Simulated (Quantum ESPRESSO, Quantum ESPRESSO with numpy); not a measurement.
# MgTe: polar coupling, polarons and model mobilities, part 2 of 2

Estimate the carrier mobilities of MgTe from masses, dielectric constants, phonons and deformation potentials.

Quantum ESPRESSO 7.5; DFT PBEsol, scalar-relativistic, plane waves, PseudoDojo norm-conserving pseudopotentials.

So far. Step 5 (Zone-centre phonons and dielectric response): The three lowest modes stand at up to 19 cm⁻¹ in size, where pure translations would give zero. Step 6 (Modes, infrared intensities and the static constant): The highest mode in this list at Γ, 261.3 cm⁻¹, is mostly motion of Mg (84 % of the kinetic energy). The strongest infrared line lies at 261 cm⁻¹ (E_1 I+R), followed by 218 (A_1 I+R).

### 9. Models fed with these numbers

The masses and dielectric data now enter closed formulas: Feynman's polaron for polar coupling, and, with the potentials and the stiffness, relaxation times for acoustic, polar and impurity scattering.

This step: DFT PBEsol, scalar-relativistic, plane waves, PseudoDojo norm-conserving pseudopotentials (Quantum ESPRESSO with numpy post-processing).

Numbers from this step:

| Item | Value |
| --- | --- |
| electron hydrogenic level | 36.4 meV, effective-mass donor or acceptor, conductivity mass and static constant |
| electron bohr radius | 25 Å |
| hole hydrogenic level | 83.9 meV, effective-mass donor or acceptor, conductivity mass and static constant |
| hole bohr radius | 10.9 Å |
| Fröhlich estimate of the gap shift | -47.6 meV, zero-point, weak-coupling estimate |
| Wannier exciton binding | 50, 25.4 meV, with eps_inf and with eps_static |

Parabolic valleys; elastic rates added, polar scattering with in-scattering (Rode's ladder). Electrons at 300 K, model:

| n = N_ionised (cm^-3) | mobility (cm²/Vs) | \|S\| (uV/K) | conductivity (S/cm) | power factor (uW/cm K²) |
| --- | --- | --- | --- | --- |
| 1.00e15 | 650 | 824 | 0.104 | 0.0707 |
| 1.00e16 | 614 | 630 | 0.983 | 0.39 |
| 1.00e17 | 498 | 447 | 7.97 | 1.6 |
| 1.00e18 | 355 | 275 | 56.8 | 4.31 |
| 1.00e19 | 284 | 119 | 455 | 6.4 |
| 1.00e20 | 231 | 33 | 3700 | 4.02 |

Parabolic valleys; elastic rates added, polar scattering with in-scattering (Rode's ladder). Holes at 300 K, model:

| n = N_ionised (cm^-3) | mobility (cm²/Vs) | \|S\| (uV/K) | conductivity (S/cm) | power factor (uW/cm K²) |
| --- | --- | --- | --- | --- |
| 1.00e15 | 120 | 1037 | 0.0192 | 0.0206 |
| 1.00e16 | 118 | 839 | 0.189 | 0.133 |
| 1.00e17 | 108 | 648 | 1.73 | 0.727 |
| 1.00e18 | 83.6 | 468 | 13.4 | 2.93 |
| 1.00e19 | 60.4 | 290 | 96.7 | 8.11 |
| 1.00e20 | 48.3 | 124 | 774 | 11.8 |

Isotropic Froehlich model, one effective LO mode; binding, v, w, mass and radius near 0 K, while the mobility takes v and w at 300 K. Polarons, by row:

| carrier | Froehlich alpha | alpha hw (meV) | Feynman binding energy (meV) | v | w | model mass v²/w² (band masses) | radius (Å) | Hellwarth mobility at 300 K (cm²/Vs) |
| --- | --- | --- | --- | --- | --- | --- | --- | --- |
| electron | 0.409 | 14.5 | 14.6 | 2.99 | 2.89 | 1.07 | 102 | 502 |
| hole | 0.936 | 33.1 | 33.7 | 3.05 | 2.82 | 1.17 | 29.1 | 86 |

300 K, model. Mobility against carriers; values in cm²/Vs:

| carriers (cm^-3) | electron, mobility | hole, mobility |
| --- | --- | --- |
| 1.0e15 | 650 | 120 |
| 1.0e16 | 614 | 118 |
| 1.0e17 | 498 | 108 |
| 1.0e18 | 355 | 83.6 |
| 1.0e19 | 284 | 60.4 |
| 1.0e20 | 231 | 48.3 |

Models at n = N_ionised = 1e16 cm^-3; no intervalley or optical deformation scattering. Electron mobility against temperature; values in cm²/Vs:

| temperature (K) | Hellwarth polaron | acoustic | polar optical | impurity | total |
| --- | --- | --- | --- | --- | --- |
| 100 | 4140 | 1.8e5 | 16100 | 11900 | 4840 |
| 150 | 1410 | 95400 | 3490 | 18300 | 2240 |
| 200 | 843 | 62000 | 1540 | 25300 | 1230 |
| 300 | 502 | 33800 | 671 | 40500 | 614 |
| 400 | 382 | 22000 | 454 | 57200 | 430 |
| 500 | 320 | 15700 | 363 | 75200 | 348 |
| 700 | 254 | 9490 | 283 | 1.1e5 | 270 |

Models at n = N_ionised = 1e16 cm^-3; no intervalley or optical deformation scattering. Table of hole mobility by temperature; values in cm²/Vs:

| temperature (K) | Hellwarth polaron | acoustic | polar optical | impurity | total |
| --- | --- | --- | --- | --- | --- |
| 100 | 703 | 11400 | 3070 | 8450 | 1490 |
| 150 | 240 | 6220 | 665 | 13600 | 515 |
| 200 | 143 | 4040 | 293 | 19300 | 254 |
| 300 | 86 | 2200 | 128 | 31900 | 118 |
| 400 | 66 | 1430 | 86.1 | 45900 | 80.1 |
| 500 | 55.7 | 1020 | 68.9 | 61000 | 63.7 |
| 700 | 44.7 | 617 | 53.7 | 94100 | 48.3 |

Formulas: α = (e²/4πε₀ħ)(1/ε∞ − 1/ε₀)√(m/2ħω) with the density-of-states mass of one valley; Feynman's variational v and w at temperature (Ōsaka), with Hellwarth's mobility on the conductivity mass; acoustic rate ∝ D² kT g(E)/C; Brooks–Herring impurities; elastic rates added at each energy, and the polar term solved with its in-scattering on Rode's ladder of energies E ± ħω; hydrogenic level 13.6 eV · m/ε₀² on the conductivity mass.

The models took:

| Quantity | Value |
| --- | --- |
| masses from | DFT PBEsol, scalar-relativistic, plane waves, PseudoDojo norm-conserving pseudopotentials  |
| coupling from | DFT PBEsol, scalar-relativistic, plane waves, PseudoDojo norm-conserving pseudopotentials  |
| ε∞ | 5.631  |
| ε static | 7.902  |
| LO energy | 35.41 meV, effective (Hellwarth-Biaggio B) |
| longitudinal modulus | 57.1 GPa |
| potential reference | deepest semicore band  |
| electron DOS mass | 0.168 m_e, one valley and band |
| electron conductivity mass | 0.167 m_e |
| electron valleys or bands | 1  |
| electron deformation potential | 3 eV (0.5 at least) |
| hole DOS mass | 0.875 m_e, one valley and band |
| hole conductivity mass | 0.385 m_e |
| hole valleys or bands | 1  |
| hole deformation potential | 2.24 eV (0.5 at least) |

### 10. Summary of results

```
electron polaron                           : α = 0.409, binding 14.6 meV, Hellwarth mobility (polar modes) 502 cm²/Vs at 300 K
hole polaron                               : α = 0.936, binding 33.7 meV, Hellwarth mobility (polar modes) 86 cm²/Vs at 300 K
electron mobility, model, 300 K, 1e17 cm⁻³ : 498 cm²/Vs
hole mobility, model, 300 K, 1e17 cm⁻³     : 108 cm²/Vs
electron hydrogenic level                  : 36.4 meV, effective-mass donor or acceptor, conductivity mass and static constant
electron bohr radius                       : 25 Å
hole hydrogenic level                      : 83.9 meV, effective-mass donor or acceptor, conductivity mass and static constant
hole bohr radius                           : 10.9 Å
Fröhlich estimate of the gap shift         : -47.6 meV, zero-point, weak-coupling estimate
Wannier exciton binding                    : 50, 25.4 meV, with eps_inf and with eps_static
```

**Reading.** Both carriers couple weakly to the polar modes (α under 1), and a band picture holds. The continuum model cannot tell whether a carrier traps itself on a few atoms, as holes do in many halides and oxides. Two models stand side by side: the polaron model dresses the carrier and counts polar modes alone, while the relaxation-time model keeps the bare mass and adds acoustic and impurity scattering, so their mobilities need not agree. Hellwarth's formula also reads low where kT is well under the phonon energy, by about 3kT/2ħω. For electrons at 300 K and 1e16 cm⁻³ the polar optical scattering limits the model's mobility. For holes at 300 K and 1e16 cm⁻³ the polar optical scattering limits the model's mobility. The masses differ strongly by direction, which one averaged mobility hides. These are closed-form models on parabolic, isotropic bands, good for trends. They leave out intervalley, optical deformation and piezoelectric scattering, so where polar coupling is weak the mobilities can be several times too high, for holes up to ten times. Semilocal functionals usually give gaps that are too small, and light masses that are too light along with them. Spin–orbit coupling is left out, which can shift and split bands of the heavier elements.

Wall times in the study that this comes from, which may hold more runs than are used here (PBEsol, MgTe, 4 atoms, cutoff 84 Ry), on shared hosts:

| program | run | k-mesh | hardware | runs | wall time |
| --- | --- | --- | --- | --- | --- |
| Quantum ESPRESSO's pw.x | SCF | 9×9×4 | 4 MPI ranks of Arm Neoverse V2 | 1 | 60 s |
| Quantum ESPRESSO's pw.x | bands at fixed density | – | 4 MPI ranks of Arm Neoverse V2 | 1 | 3 min |
| Quantum ESPRESSO's ph.x | phonons by linear response | 9×9×4 | 4 MPI ranks of Arm Neoverse V2 | 1 | 38 min |
| Quantum ESPRESSO's dynmat.x | zone-centre modes, IR and Raman | 9×9×4 | 1 thread of Arm Neoverse V2 | 3 | 0.47 s each |

Each time is that of one step. Some steps read the files of earlier runs, which need not all be listed here.

[Launcher and loader lines and one remark on files are left out of these logs.]

[Logs are printed without paths, hosts, clocks, repeated set-up lines and the standing remarks that a program may print on its own settings, such as how far it seeks lower states.]

[Hosts, paths, dates, database ids (printed as entryN), source tags and the programs' standing remarks are cut or masked in the printed files.]
